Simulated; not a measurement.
# Wachtman's law for the bulk modulus of diamond: fit, temperature coefficient and extrapolation to 1200 K

A stress calculation for a heated diamond part needs the bulk modulus as a smooth function of temperature. Here the isothermal modulus has been computed from quasi-harmonic theory with the r2SCAN functional, at zero temperature and at four temperatures from 700 to 1000 K. What parameters does Wachtman's law take, what temperature coefficient follows at 300 K, and what modulus does the law predict at 1200 K, a temperature withheld from the fit? The starting structure came from the Crystallography Open Database.

| quantity | symbol | value | unit | origin |
| --- | --- | --- | --- | --- |
| bulk modulus at zero temperature, zero-point motion included | B_0 | 439.53 | GPa | computed [1] |
| withheld temperature | T^* | 1200 | K | setting of the series |
| modulus at 900 K (from the table) | B_1 | 428.00 | GPa | computed [1] |
| modulus at 1000 K (from the table) | B_2 | 425.81 | GPa | computed [1] |

[1] Computed: unnamed code, DFT r2SCAN, scalar-relativistic, plane waves, PAW.

## A student's solution (contains an error)

Wachtman's law is

B = B₀ − b_W T exp(−T₀/T)

With X = 10³/T and Y = ln[10³(B₀ − B)/T], it becomes a straight line, Y = a + bX. B is in GPa and T in K.

Fitted rows; u = X less its mean, w = Y less its mean; the sums of the last two columns are S_xx and S_xy (computed: unnamed code, DFT r2SCAN, scalar-relativistic, plane waves, PAW):

| T (K) | B (GPa) | X | Y | u | w | u² | u·w |
| --- | --- | --- | --- | --- | --- | --- | --- |
| 700 | 432.22 | 1.429 | 2.346 | 0.2315 | −0.1483 | 0.05359 | −0.034331 |
| 800 | 430.15 | 1.250 | 2.462 | 0.0525 | −0.0323 | 0.00276 | −0.001696 |
| 900 | 428.00 | 1.111 | 2.550 | −0.0865 | 0.0557 | 0.00748 | −0.004818 |
| 1000 | 425.81 | 1.000 | 2.619 | −0.1975 | 0.1247 | 0.03901 | −0.024628 |
| sum |  | 4.790 | 9.977 |  |  | 0.10284 | −0.065473 |
| mean |  | 1.1975 | 2.4943 |  |  |  |  |

The slope and intercept are

b = S_xy/S_xx = (−0.065473)/0.10284 = −0.6366

a = Ȳ − bX̄ = 2.4943 + 0.6366 × 1.1975 = 3.2566

so the parameters are

b_W = exp(3.2566) = 26.0 MPa/K

T₀ = −10³ × (−0.6366) = 637 K

Since 1200 K is well above T₀, the law has reached its linear limit, and the fall of the modulus is

B₀ − B = 1200 × 26.0/10³ = 31.2 GPa

The modulus at 1200 K is therefore B₀ less 31.2 GPa, or roughly 410 GPa. I have not done the temperature coefficient.

## Tutor's comments: linear does not mean proportional

The fit is right; the last step is wrong. It drops the exponential, which is still far from one at 1200 K. Even at high temperature the exponential leaves a constant behind:

b_W T exp(−T₀/T) → b_W(T − T₀)

The fall runs parallel to the line b_W T but lags it by an amount that tends to b_W T₀.

The fitted rows give the error away. At 1000 K, b_W T is 26.0 GPa, while the computed fall is 439.53 − 425.81 = 13.72 GPa. All four rows lie below b_W T in this way.

## Why the fall follows the thermal energy

In quasi-harmonic theory the frequencies depend on volume alone. Let Φ(V) be the static energy plus the zero-point energy:

F = Φ(V) + k_BT Σ ln[1 − exp(−ħω/k_BT)]

The first approximation gives all modes one Grüneisen parameter, γ = −d ln ω/d ln V. Differentiating F then gives

P = −Φ′(V) + γU/V, with U = Σ ħω/[exp(ħω/k_BT) − 1]

At zero pressure, to first order in U, the crystal swells by

ΔV/V₀ = γU/(B₀V₀)

With B₀′ the pressure derivative of the modulus, this swelling lowers B by B₀′γU/V₀.

The vibrations also contribute at fixed volume. With q = d ln γ/d ln V,

B_vib = −V ∂(γU/V)/∂V = (1 − q)γU/V − γ(∂U/∂V)_T

U doubles if all frequencies and T are doubled, so Euler's theorem gives V(∂U/∂V)_T = −γ(U − TC_V), where C_V is the heat capacity. Collecting both parts,

B₀ − B = (γ/V₀)[(B₀′ − 1 + q − γ)U + γTC_V]

Anderson's argument amounts to replacing TC_V by U, which makes the fall proportional to U. For N atoms with a Debye spectrum,

U = 9Nk_BT (T/θ)³ ∫₀^(θ/T) x³/(eˣ − 1) dx

At high temperature the integrand is x² − x³/2 + x⁴/12 − …, and integration gives

U = 3Nk_B[T − 3θ/8 + θ²/(20T) − …]

At low temperature the integral tends to π⁴/15 and U vanishes as T⁴. Wachtman's exponential vanishes faster still, so it copies the flat start only in outline.

Expanding the law at high temperature gives b_W[T − T₀ + T₀²/(2T) − …], so T₀ is of the order of 3θ/8, with θ weighted towards the modes that soften B. The neglected difference between TC_V and U makes T₀ somewhat smaller.

## How straight the line is

Minimising Σ(Y − a − bX)² with respect to a gives a = Ȳ − bX̄; with respect to b it then gives b = S_xy/S_xx, as the student used.

Residuals of the line, Y less (intercept + slope × X) (arithmetic):

| X | Y | line | residual |
| --- | --- | --- | --- |
| 1.429 | 2.346 | 2.3469 | −0.0009 |
| 1.250 | 2.462 | 2.4609 | 0.0011 |
| 1.111 | 2.550 | 2.5493 | 0.0007 |
| 1.000 | 2.619 | 2.6200 | −0.0010 |

The scatter s is the root of the sum of squared residuals divided by n − 2 = 2, which gives s = 0.0013. The residuals are not random: both ends lie below the line and the middle lies above it.

The Debye expansion predicts a bend of this sign:

ln[U/(3Nk_BT)] = −3θ/(8T) − (9/128 − 1/20)(θ/T)² + …

The bracket is positive, so the true curve is concave in 1/T.

## The coefficient at 300 K

The exponential is exp(−637/300) = 0.1196, so

B₃₀₀ = 439.53 − 26.0×10⁻³ × 300 × 0.1196 = 438.6 GPa

Differentiating the law gives dB/dT = −b_W exp(−T₀/T)(1 + T₀/T), and hence

TC_B = −26.0×10⁻³ × 0.1196 × (1 + 637/300)/438.6 = −22.1×10⁻⁶ K⁻¹

Other members of the computed series, not used in the fit, test this.

Further members of the series, neither fitted nor withheld (colder, or next to the withheld row) (computed: unnamed code, DFT r2SCAN, scalar-relativistic, plane waves, PAW):

| T (K) | B (GPa) |
| --- | --- |
| 100 | 439.52 |
| 200 | 439.36 |
| 300 | 438.73 |
| 400 | 437.57 |
| 500 | 436.01 |
| 600 | 434.20 |
| 1100 | 423.58 |

The computed fall at 300 K is 439.53 − 438.73 = 0.80 GPa, against 0.9 GPa from the law. Between 200 and 400 K the computed modulus drops by about 1.8 GPa, which corresponds to a coefficient of roughly −20×10⁻⁶ K⁻¹. The law's coefficient is thus too large in magnitude by somewhat less than a tenth.

## The modulus at 1200 K

With the exponential kept,

X∗ = 10³/1200 = 0.8333

a + bX∗ = 3.2566 − 0.6366 × 0.8333 = 2.726

ΔB∗ = 1200 × exp(2.726)/10³ = 18.3 GPa

The predicted modulus is 439.53 − 18.3 = 421.2 GPa.

A straight line through the two hottest fitted rows is the simplest rival:

ΔB∗_lin = 439.53 − 425.81 − [(425.81 − 428.00)/(1000 − 900)] × (1200 − 1000) = 18.1 GPa

For the standard error, the prediction is Ȳ + b(X∗ − X̄). The variance of Ȳ is s²/n, that of b is s²/S_xx, the two are uncorrelated, and a new row adds its own s²:

σ_pred = s√[1 + 1/n + (X∗ − X̄)²/S_xx]

σ_pred = 0.0013 × √[1 + 1/4 + (−0.3642)²/0.10284] = 0.0021

An error of 0.0021 in Y is about 0.2 % of the fall.

| step | symbol | value | unit |
| --- | --- | --- | --- |
| slope | b | −0.6366 | – |
| intercept | a | 3.2566 | – |
| scatter about the line | s | 0.0013 | – |
| limiting slope b | b_W | 26.0 | MPa/K |
| Wachtman temperature | T_0 | 637 | K |
| modulus at 300 K | B_300 | 438.6 | GPa |
| temperature coefficient (1/B)dB/dT at 300 K | TC_B | −22.1 | 10⁻⁶/K |
| X at the withheld temperature | X^* | 0.8333 | – |
| predicted fall B₀ − B, Wachtman | ΔB^* | 18.3 | GPa |
| predicted fall, straight line through the two hottest fitted rows | ΔB^*_lin | 18.1 | GPa |
| standard error of Y at the withheld row | σ_pred | 0.0021 | – |

| quantity | by hand | reference | unit | hand value less reference |
| --- | --- | --- | --- | --- |
| fall of the modulus at 1200 K, Wachtman | 18.3 | 18.2 (a) | GPa | +0.10 (+0.5 %) |
| the same, straight line | 18.1 | 18.2 (a) | GPa | −0.10 (−0.5 %) |
| modulus at 300 K, against measurement (bulk modulus of diamond, quoted experimental value) | 438.6 | 443 (b) | GPa | −4.4 (−1.0 %) |

(a) Full calculation of the withheld temperature, by the program, DFT r2SCAN, scalar-relativistic, plane waves, PAW.

(b) Measured: "Strain broadening of the 1042-nm zero-phonon line of the NV- center in diamond: a promising spectroscopic tool for defect tomography" (2017, arXiv:1701.05631); passing remark in the paper's DFT part; literature experimental value with no source or temperature given.

## What the comparison shows

The reference at 1200 K is the full quasi-harmonic calculation at the same level. Wachtman's law overshoots its fall by more than twice the standard error. The calculations are deterministic, so that error is a yardstick for misfit and numerical noise, not a probability.

The bend in the residuals accounts for the miss. The end rows lie about 0.002 below the middle ones, and X∗ is nearly twice as far from the middle as they are. A parabola continued to X∗ therefore runs between 0.005 and 0.006 below the fitted line, which is about half a per cent of the fall, with the right sign.

The straight line does equally well and errs the other way, because the fall is still steepening: the computed modulus loses slightly more from 1000 to 1100 K than from 900 to 1000 K. The withheld row therefore gives no reason to prefer Wachtman's law. Its advantage is at the cold end, where it flattens as the computed modulus does and a straight line cannot.

Neither result tests real diamond at 1200 K, since explicit anharmonicity at fixed volume is absent from the fit and the reference alike.

The measured value is a weaker reference. It is quoted in passing, without source or temperature, in "Strain broadening of the 1042-nm zero-phonon line of the NV- center in diamond: a promising spectroscopic tool for defect tomography" (2017, arXiv:1701.05631). If it is ultrasonic or from Brillouin scattering, it is adiabatic and exceeds the isothermal modulus by the factor 1 + αγT, with α the volume expansion coefficient. Diamond expands so little that this is roughly a tenth of a per cent at room temperature, far less than the miss. The law removes only 0.9 GPa from B₀ at 300 K, so about 3.5 GPa of the 4.4 GPa shortfall is present in B₀ already, and the comparison says little about Wachtman's law. With a reference of unknown origin, it cannot be divided between the computed B₀ and the quoted value.

Wall times in the study that this comes from, which may hold more runs than are used here (r2SCAN, C, 2 atoms, k-mesh 12×12×12), all on 4 threads of Arm Neoverse V2, shared host:

| run | cutoff | q-mesh | runs | wall time |
| --- | --- | --- | --- | --- |
| cell relaxation | 500 eV | – | 2 | 0.74 to 1.3 s each |
| DFPT phonons and thermal expansion | 580 eV | 4×4×4 | 1 | 8 min |
